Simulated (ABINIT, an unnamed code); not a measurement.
# A GW chain in ABINIT: BAs (P6_3mc), part 2 of 3

Aim: the G0W0 gap of BAs (P6_3mc) on LDA, step by step.

ABINIT 10.8.3; LDA and many-body steps on it, plane waves. Known limits of the many-body steps: not at the basis limit; no spin-orbit coupling; coarse k mesh.

So far. Step 2 (Ground state): The gap is indirect, with the least direct gap 0.93 eV higher.

## 3. Bands along the symmetry lines

Level of this step: DFT, LDA, plane waves, norm-conserving pseudopotentials (ABINIT).

The cheap functional maps the bands first; the places of the edges decide which points the dearer methods must see.

run.abi

```
acell 3*1.0 Angstrom
rprim 
  3.390934005812 -0.000000000003 0.000000000000
  -1.695467002904 2.936634991591 0.000000000000
  0.000000000000 0.000000000000 5.609546000000
ntypat 2
znucl 5 33
natom 4
typat 1 1 2 2
xred 
  0.333333333333 0.666666666667 0.374676000000
  0.666666666667 0.333333333333 0.874676000000
  0.333333333333 0.666666666667 0.000323000000
  0.666666666667 0.333333333333 0.500323000000
pp_dirpath "pseudos"
pseudos "B.upf, As.upf"
ecut 44
iscf -2
irdden 1
kptopt 0
nkpt 75
kpt 
  0.00000000 0.00000000 0.00000000
  0.06250000 0.00000000 0.00000000
  0.12500000 0.00000000 0.00000000
  0.18750000 0.00000000 0.00000000
  0.25000000 0.00000000 0.00000000
  0.31250000 0.00000000 0.00000000
  0.37500000 0.00000000 0.00000000
  0.43750000 0.00000000 0.00000000
  0.50000000 0.00000000 0.00000000
  0.47916667 0.04166667 0.00000000
  0.45833333 0.08333333 0.00000000
  0.43750000 0.12500000 0.00000000
  0.41666666 0.16666666 0.00000000
  0.39583333 0.20833333 0.00000000
  0.37500000 0.25000000 0.00000000
  0.35416666 0.29166666 0.00000000
  0.33333333 0.33333333 0.00000000
  0.29166666 0.29166666 0.00000000
  0.25000000 0.25000000 0.00000000
  0.20833333 0.20833333 0.00000000
  0.16666666 0.16666666 0.00000000
  0.12500000 0.12500000 0.00000000
  0.08333333 0.08333333 0.00000000
  0.04166667 0.04166667 0.00000000
  0.00000000 0.00000000 0.00000000
  0.00000000 0.00000000 0.06250000
  0.00000000 0.00000000 0.12500000
  0.00000000 0.00000000 0.18750000
  0.00000000 0.00000000 0.25000000
  0.00000000 0.00000000 0.31250000
  0.00000000 0.00000000 0.37500000
  0.00000000 0.00000000 0.43750000
  0.00000000 0.00000000 0.50000000
  0.06250000 0.00000000 0.50000000
  0.12500000 0.00000000 0.50000000
  0.18750000 0.00000000 0.50000000
  0.25000000 0.00000000 0.50000000
  0.31250000 0.00000000 0.50000000
  0.37500000 0.00000000 0.50000000
  0.43750000 0.00000000 0.50000000
  0.50000000 0.00000000 0.50000000
  0.47916667 0.04166667 0.50000000
  0.45833333 0.08333333 0.50000000
  0.43750000 0.12500000 0.50000000
  0.41666666 0.16666666 0.50000000
  0.39583333 0.20833333 0.50000000
  0.37500000 0.25000000 0.50000000
  0.35416666 0.29166666 0.50000000
  0.33333333 0.33333333 0.50000000
  0.29166666 0.29166666 0.50000000
  0.25000000 0.25000000 0.50000000
  0.20833333 0.20833333 0.50000000
  0.16666666 0.16666666 0.50000000
  0.12500000 0.12500000 0.50000000
  0.08333333 0.08333333 0.50000000
  0.04166667 0.04166667 0.50000000
  0.00000000 0.00000000 0.50000000
  0.50000000 0.00000000 0.50000000
  0.50000000 0.00000000 0.43750000
  0.50000000 0.00000000 0.37500000
  0.50000000 0.00000000 0.31250000
  0.50000000 0.00000000 0.25000000
  0.50000000 0.00000000 0.18750000
  0.50000000 0.00000000 0.12500000
  0.50000000 0.00000000 0.06250000
  0.50000000 0.00000000 0.00000000
  0.33333333 0.33333333 0.50000000
  0.33333333 0.33333333 0.43750000
  0.33333333 0.33333333 0.37500000
  0.33333333 0.33333333 0.31250000
  0.33333333 0.33333333 0.25000000
  0.33333333 0.33333333 0.18750000
  0.33333333 0.33333333 0.12500000
  0.33333333 0.33333333 0.06250000
  0.33333333 0.33333333 0.00000000
istwfk *1
nband 33
nbdbuf 2
tolwfr 1e-08
nstep 40
prtwf 0
prtvol 0
indata_prefix "in"
outdata_prefix "out"
tmpdata_prefix "tmp"
```

Command:

```console
OMP_NUM_THREADS=1 mpirun -n 4 abinit run.abi > log
```

Numbers of over 12 decimals in the logs are rounded to 6 here.

The log of the run:

```text
.Version 10.8.3 of ABINIT. v10.8.2 released Aug 2026.

 Symmetries : space group P6_3 m c (#186); Bravais hP (primitive hexag.)
[... echo of the input left out ...]
== DATASET  1 ==================================================================
-   mpi_nproc: 4, omp_nthreads: 1 (-1 if OMP is not activated)

--- !DatasetInfo
iteration_state: {dtset: 1, }
dimensions: {natom: 4, nkpt: 75, mband: 33, nsppol: 1, nspinor: 1, nspden: 1, mpw: 5300, }
cutoff_energies: {ecut:  44.0, pawecutdg:  -1.0, }
electrons: {nelect:   5.20000000E+01, charge:   0.00000000E+00, occopt:   1.00000000E+00, tsmear:   1.00000000E-02, }

 Real(R)+Recip(G) space primitive vectors, cartesian coordinates (Bohr,Bohr^-1):
 R(1)=  6.4079366  0.0000000  0.0000000  G(1)=  0.1560565  0.0900992  0.0000000
 R(2)= -3.2039683  5.5494359  0.0000000  G(2)=  0.0000000  0.1801985  0.0000000
 R(3)=  0.0000000  0.0000000 10.6005056  G(3)=  0.0000000  0.0000000  0.0943351
 Unit cell volume ucvol=  3.7695857E+02 bohr^3
 Angles (23,13,12)=  9.00000000E+01  9.00000000E+01  1.20000000E+02 degrees

 getcut: wavevector=  0.0000  0.0000  0.0000  ngfft=  40  40  64
         ecut(hartree)=     44.000   => boxcut(ratio)=   2.02191

--- Pseudopotential description ------------------------------------------------
- B Generated using ONCVPSP code by D. R. Hamann
-  5.00000   3.00000  180309                  znucl, zion, pspdat
12 -1012 1 -1 1498                            pspcod,pspxc,lmax,lloc,mmax
     nproj     2     2     0
  pspatm : epsatm=    3.19369156
         --- l  ekb(1:nproj) -->
             0    8.437831    1.245441
             1   -3.670611   -0.766497
 pspatm: atomic psp has been read  and splines computed

- As Generated using ONCVPSP code by D. R. Hamann
- 33.00000  23.00000  180309                  znucl, zion, pspdat
12 -1012 2 -1 1326                            pspcod,pspxc,lmax,lloc,mmax
     nproj     2     2     2
  pspatm : epsatm=   24.70505022
         --- l  ekb(1:nproj) -->
             0    4.065557   -2.237212
[...]
pspatm: atomic psp has been read  and splines computed

--------------------------------------------------------------------------------

================================================================================
 prteigrs : about to open file out_EIG
 Non-SCF case, kpt    1 (  0.00000  0.00000  0.00000), residuals and eigenvalues=
  5.33E-09  5.10E-09  1.59E-09  2.21E-09  3.39E-09  9.81E-09  5.40E-09  9.87E-09
  2.43E-09  4.28E-09  4.89E-09  5.76E-09  2.42E-09  4.70E-09  7.36E-09  9.72E-09
  7.43E-09  9.94E-09  6.29E-09  6.50E-09  3.32E-09  2.20E-09  3.42E-09  4.29E-09
[...]
5.54E-07
 -6.5071E+00 -6.5071E+00 -4.4448E+00 -4.4448E+00 -4.4447E+00 -4.4447E+00
 -4.4446E+00 -4.4446E+00 -1.0456E+00 -1.0455E+00 -1.0454E+00 -1.0454E+00
 -1.0453E+00 -1.0453E+00 -1.0449E+00 -1.0449E+00 -1.0446E+00 -1.0446E+00
[...]
4.99E-07
[...]
Non-SCF case, kpt   74 (  0.33333  0.33333  0.06250), residuals and eigenvalues=
[...]
Non-SCF case, kpt   75 (  0.33333  0.33333  0.00000), residuals and eigenvalues=
[...]
-1.5157E-01 -1.5157E-01  1.2653E-02  1.2653E-02  2.8495E-02  1.1024E-01
  1.1024E-01  1.1889E-01  3.3254E-01  4.9950E-01  4.9950E-01  5.5075E-01
[...]
--- !ResultsGS
iteration_state: {dtset: 1, }
comment   : Summary of ground state results
lattice_vectors:
- [  6.4079366,  -0.0000000,   0.0000000, ]
- [ -3.2039683,   5.5494359,   0.0000000, ]
- [  0.0000000,   0.0000000,  10.6005056, ]
lattice_lengths: [   6.40794,    6.40794,   10.60051, ]
lattice_angles: [ 90.000,  90.000, 120.000, ] # degrees, (23, 13, 12)
lattice_volume:   3.7695857E+02
convergence: {deltae:  0.000E+00, res2:  0.000E+00, residm:  9.994E-09, diffor:  0.000E+00, }
etotal    :  -6.22551376E+02
entropy   :   0.00000000E+00
fermie    :   2.81918995E-01
cartesian_stress_tensor: null
pressure_GPa: null
xred      :
- [  3.3333E-01,   6.6667E-01,   3.7468E-01,  B]
- [  6.6667E-01,   3.3333E-01,   8.7468E-01,  B]
- [  3.3333E-01,   6.6667E-01,   3.2300E-04, As]
- [  6.6667E-01,   3.3333E-01,   5.0032E-01, As]
cartesian_forces: null
force_length_stats: {min: null, max: null, mean: null, }

 Integrated electronic density in atomic spheres:
 ------------------------------------------------
 Atom  Sphere_radius  Integrated_density
[...]
================================================================================

 ----iterations are completed or convergence reached----

 Mean square residual over all n,k,spin=   51.644E-10; max=  99.943E-10
 reduced coordinates (array xred) for    4 atoms
[...]
0.333333333333      0.666666666667      0.000323000000
       0.666666666667      0.333333333333      0.500323000000

 cartesian coordinates (angstrom) at end:
    1      1.33e-12     1.957757     2.101762
    2      1.695467     0.978878     4.906535
    3      1.33e-12     1.957757     0.00181188
    4      1.695467     0.978878     2.806585
 length scales=  1.889726125908  1.889726125908  1.889726125908 bohr
              =  1.000000000000  1.000000000000  1.000000000000 angstroms
 prteigrs : about to open file out_EIG
 Eigenvalues (hartree) for nkpt=  75  k points:
 kpt#   1, nband= 33, wtk=  1.00000, kpt=  0.0000  0.0000  0.0000 (reduced coord)
[...]
kpt#   2, nband= 33, wtk=  1.00000, kpt=  0.0625  0.0000  0.0000 (reduced coord)
[...]
kpt#   3, nband= 33, wtk=  1.00000, kpt=  0.1250  0.0000  0.0000 (reduced coord)
[...]
kpt#  74, nband= 33, wtk=  1.00000, kpt=  0.3333  0.3333  0.0625 (reduced coord)
[...]
0.60222
 kpt#  75, nband= 33, wtk=  1.00000, kpt=  0.3333  0.3333  0.0000 (reduced coord)
[...]
-1.04469   -1.04456   -0.15157   -0.15157    0.01265    0.01265    0.02849    0.11024
   0.11024    0.11889    0.33254    0.49950    0.49950    0.55075    0.55075    0.56304
   0.59641

== END DATASET(S) ==============================================================
================================================================================

 -outvars: echo values of variables after computation  --------
            nband          33
             nkpt          75
          spgroup         186
 [... the other variables as echoed above ...]

 Calculation completed.
```

Numbers from this step:

- gap: 1.102 eV
- k of the valence top: 0, 0, 0
- k of the conduction bottom: 0.5, 0, 0
- least direct gap: 2.029 eV

The gap is 1.102 eV, as in the run before at this level.

Electronic bands along the path, in eV, zero at the top of the highest filled band:

| point | band 23 | band 24 | band 25 | band 26 | band 27 | band 28 | band 29 | band 30 |
| --- | --- | --- | --- | --- | --- | --- | --- | --- |
| Γ | -2.03 | -0.35 | 0.00 | 0.00 | 2.03 | 2.71 | 2.71 | 3.03 |
| halfway | -3.72 | -3.31 | -1.76 | -1.20 | 1.69 | 3.81 | 4.23 | 4.26 |
| M | -6.01 | -4.13 | -3.87 | -2.00 | 1.10 | 3.59 | 4.12 | 4.57 |
| halfway | -6.06 | -5.18 | -4.00 | -3.34 | 2.24 | 3.28 | 5.19 | 5.95 |
| K | -6.90 | -4.67 | -4.67 | -4.44 | 1.38 | 5.92 | 5.92 | 7.32 |
| halfway | -4.59 | -3.98 | -2.12 | -1.98 | 3.02 | 3.43 | 4.18 | 4.60 |
| Γ | -2.03 | -0.35 | 0.00 | 0.00 | 2.03 | 2.71 | 2.71 | 3.03 |
| halfway | -1.82 | -1.82 | -0.45 | -0.45 | 2.21 | 3.18 | 3.18 | 3.32 |
| A | -1.23 | -1.23 | -1.23 | -1.23 | 2.72 | 2.72 | 4.12 | 4.12 |
| halfway | -3.77 | -3.77 | -2.46 | -2.46 | 2.31 | 2.31 | 4.88 | 4.88 |
| L | -3.27 | -3.27 | -3.23 | -3.23 | 1.68 | 1.68 | 2.78 | 2.78 |
| halfway | -4.85 | -4.85 | -2.90 | -2.90 | 2.45 | 2.45 | 4.20 | 4.20 |
| H | -5.95 | -5.95 | -2.74 | -2.74 | 2.67 | 2.67 | 4.85 | 4.85 |
| halfway | -3.69 | -3.69 | -3.41 | -3.41 | 3.39 | 3.39 | 4.68 | 4.68 |
| A | -1.23 | -1.23 | -1.23 | -1.23 | 2.72 | 2.72 | 4.12 | 4.12 |
| jump to L | -3.27 | -3.27 | -3.23 | -3.23 | 1.68 | 1.68 | 2.78 | 2.78 |
| halfway | -4.94 | -3.90 | -3.13 | -2.45 | 1.33 | 2.08 | 3.63 | 4.80 |
| M | -6.01 | -4.13 | -3.87 | -2.00 | 1.10 | 3.59 | 4.12 | 4.57 |
| jump to H | -5.95 | -5.95 | -2.74 | -2.74 | 2.67 | 2.67 | 4.85 | 4.85 |
| halfway | -6.65 | -4.99 | -3.71 | -3.71 | 2.45 | 4.13 | 4.13 | 7.06 |
| K | -6.90 | -4.67 | -4.67 | -4.44 | 1.38 | 5.92 | 5.92 | 7.32 |

## 4. Empty states on the mesh, 3×3×2 mesh, 82 bands

The sums over transitions need many empty states on a uniform mesh; this step solves for them.

run.abi

```
acell 3*1.0 Angstrom
rprim 
  3.390934005812 -0.000000000003 0.000000000000
  -1.695467002904 2.936634991591 0.000000000000
  0.000000000000 0.000000000000 5.609546000000
ntypat 2
znucl 5 33
natom 4
typat 1 1 2 2
xred 
  0.333333333333 0.666666666667 0.374676000000
  0.666666666667 0.333333333333 0.874676000000
  0.333333333333 0.666666666667 0.000323000000
  0.666666666667 0.333333333333 0.500323000000
pp_dirpath "pseudos"
pseudos "B.upf, As.upf"
ecut 44
ngkpt 3 3 2
nshiftk 1
shiftk 0 0 0
kptopt 1
chksymbreak 0
iscf -2
irdden 1
istwfk *1
nband 82
nbdbuf 6
tolwfr 1e-09
nstep 60
prtvol 0
indata_prefix "in"
outdata_prefix "out"
tmpdata_prefix "tmp"
```

The log of the run:

```text
.Version 10.8.3 of ABINIT. v10.8.2 released Aug 2026.

 Symmetries : space group P6_3 m c (#186); Bravais hP (primitive hexag.)
[... echo of the input left out ...]
== DATASET  1 ==================================================================
-   mpi_nproc: 4, omp_nthreads: 1 (-1 if OMP is not activated)

--- !DatasetInfo
iteration_state: {dtset: 1, }
dimensions: {natom: 4, nkpt: 6, mband: 82, nsppol: 1, nspinor: 1, nspden: 1, mpw: 5275, }
cutoff_energies: {ecut:  44.0, pawecutdg:  -1.0, }
electrons: {nelect:   5.20000000E+01, charge:   0.00000000E+00, occopt:   1.00000000E+00, tsmear:   1.00000000E-02, }

 Real(R)+Recip(G) space primitive vectors, cartesian coordinates (Bohr,Bohr^-1):
 R(1)=  6.4079366  0.0000000  0.0000000  G(1)=  0.1560565  0.0900992  0.0000000
 R(2)= -3.2039683  5.5494359  0.0000000  G(2)=  0.0000000  0.1801985  0.0000000
 R(3)=  0.0000000  0.0000000 10.6005056  G(3)=  0.0000000  0.0000000  0.0943351
 Unit cell volume ucvol=  3.7695857E+02 bohr^3
 Angles (23,13,12)=  9.00000000E+01  9.00000000E+01  1.20000000E+02 degrees

 getcut: wavevector=  0.0000  0.0000  0.0000  ngfft=  40  40  64
         ecut(hartree)=     44.000   => boxcut(ratio)=   2.02191

--- Pseudopotential description ------------------------------------------------
- B Generated using ONCVPSP code by D. R. Hamann
-  5.00000   3.00000  180309                  znucl, zion, pspdat
12 -1012 1 -1 1498                            pspcod,pspxc,lmax,lloc,mmax
     nproj     2     2     0
  pspatm : epsatm=    3.19369156
         --- l  ekb(1:nproj) -->
             0    8.437831    1.245441
             1   -3.670611   -0.766497
 pspatm: atomic psp has been read  and splines computed

- As Generated using ONCVPSP code by D. R. Hamann
- 33.00000  23.00000  180309                  znucl, zion, pspdat
12 -1012 2 -1 1326                            pspcod,pspxc,lmax,lloc,mmax
     nproj     2     2     2
  pspatm : epsatm=   24.70505022
         --- l  ekb(1:nproj) -->
             0    4.065557   -2.237212
[...]
pspatm: atomic psp has been read  and splines computed

--------------------------------------------------------------------------------

================================================================================
 prteigrs : about to open file out_EIG
 Non-SCF case, kpt    1 (  0.00000  0.00000  0.00000), residuals and eigenvalues=
  9.98E-10  5.88E-10  1.29E-10  1.44E-10  1.08E-10  1.65E-10  1.29E-10  1.91E-10
  4.68E-10  3.37E-10  1.88E-10  5.27E-10  1.45E-10  2.99E-10  1.89E-10  7.17E-10
  3.38E-10  6.88E-10  3.03E-10  1.54E-10  2.11E-10  2.18E-10  3.26E-10  6.11E-10
[...]
2.14E-05  2.16E-04
 -6.5071E+00 -6.5071E+00 -4.4448E+00 -4.4448E+00 -4.4447E+00 -4.4447E+00
 -4.4446E+00 -4.4446E+00 -1.0456E+00 -1.0455E+00 -1.0454E+00 -1.0454E+00
 -1.0453E+00 -1.0453E+00 -1.0449E+00 -1.0449E+00 -1.0446E+00 -1.0446E+00
[...]
1.7328E+00  1.8217E+00  1.8217E+00  1.8719E+00  1.8719E+00  1.8835E+00
  1.8835E+00  1.9425E+00  1.9425E+00  1.9557E+00  1.9986E+00  2.0096E+00
  2.0096E+00  2.0155E+00  2.0561E+00  2.0575E+00
 prteigrs : prtvol=0 or 1, do not print more k-points.

--- !ResultsGS
iteration_state: {dtset: 1, }
comment   : Summary of ground state results
lattice_vectors:
- [  6.4079366,  -0.0000000,   0.0000000, ]
- [ -3.2039683,   5.5494359,   0.0000000, ]
- [  0.0000000,   0.0000000,  10.6005056, ]
lattice_lengths: [   6.40794,    6.40794,   10.60051, ]
lattice_angles: [ 90.000,  90.000, 120.000, ] # degrees, (23, 13, 12)
lattice_volume:   3.7695857E+02
convergence: {deltae:  0.000E+00, res2:  0.000E+00, residm:  9.999E-10, diffor:  0.000E+00, }
etotal    :  -6.22551376E+02
entropy   :   0.00000000E+00
fermie    :   2.81918995E-01
cartesian_stress_tensor: null
pressure_GPa: null
xred      :
- [  3.3333E-01,   6.6667E-01,   3.7468E-01,  B]
- [  6.6667E-01,   3.3333E-01,   8.7468E-01,  B]
- [  3.3333E-01,   6.6667E-01,   3.2300E-04, As]
- [  6.6667E-01,   3.3333E-01,   5.0032E-01, As]
cartesian_forces: null
force_length_stats: {min: null, max: null, mean: null, }

 Integrated electronic density in atomic spheres:
 ------------------------------------------------
 Atom  Sphere_radius  Integrated_density
[...]
================================================================================

 ----iterations are completed or convergence reached----

 Mean square residual over all n,k,spin=   45.174E-11; max=  99.991E-11
 reduced coordinates (array xred) for    4 atoms
[...]
0.333333333333      0.666666666667      0.000323000000
       0.666666666667      0.333333333333      0.500323000000

 cartesian coordinates (angstrom) at end:
    1      1.33e-12     1.957757     2.101762
    2      1.695467     0.978878     4.906535
    3      1.33e-12     1.957757     0.00181188
    4      1.695467     0.978878     2.806585
 length scales=  1.889726125908  1.889726125908  1.889726125908 bohr
              =  1.000000000000  1.000000000000  1.000000000000 angstroms
 prteigrs : about to open file out_EIG
 Eigenvalues (hartree) for nkpt=   6  k points:
 kpt#   1, nband= 82, wtk=  0.05556, kpt=  0.0000  0.0000  0.0000 (reduced coord)
[...]
1.72969    1.72969    1.73276    1.82168    1.82168    1.87193    1.87193    1.88348
   1.88348    1.94247    1.94247    1.95573    1.99859    2.00957    2.00958    2.01548
   2.05606    2.05746
 prteigrs : prtvol=0 or 1, do not print more k-points.

== END DATASET(S) ==============================================================
================================================================================

 -outvars: echo values of variables after computation  --------
            nband          82
             nkpt           6
          spgroup         186
 [... the other variables as echoed above ...]

 Calculation completed.
```

Numbers from this step:

* gap: 1.377 eV
* k of the valence top: 0, 0, 0
* k of the conduction bottom: 0.3333, 0.3333, 0
* least direct gap: 2.029 eV
* k points computed: 6
* lowest point of the top converged band, above the valence top: 41.27 eV

On this mesh the gap is 1.377 eV. The earlier step found 1.102 eV, so this mesh misses an edge.

(Part 2 of 3 ends here.)

[Paths, hosts, dates, memory and timing lines, banners, echoed tables and standing remarks are left out of the program output.]

[Logs are printed without paths, hosts, clocks, repeated set-up lines and the standing remarks that a program may print on its own settings, such as how far it seeks lower states.]

[Runs of the session that timed out or met a known fault of the program may be left out.]

[Hosts, paths, dates, database ids (printed as entryN), source tags and the programs' standing remarks are cut or masked in the printed files.]

[G0W0 gaps are taken among the corrected bands and points alone; a level outside them can change the order at an edge.]

[Where the unnamed code stands beside ABINIT at settings called matched, ABINIT's density can come from a denser mesh and the files from another edition; pairs whose starting gaps differed by over 0.03 eV were left out, so agreement reads better than it is.]
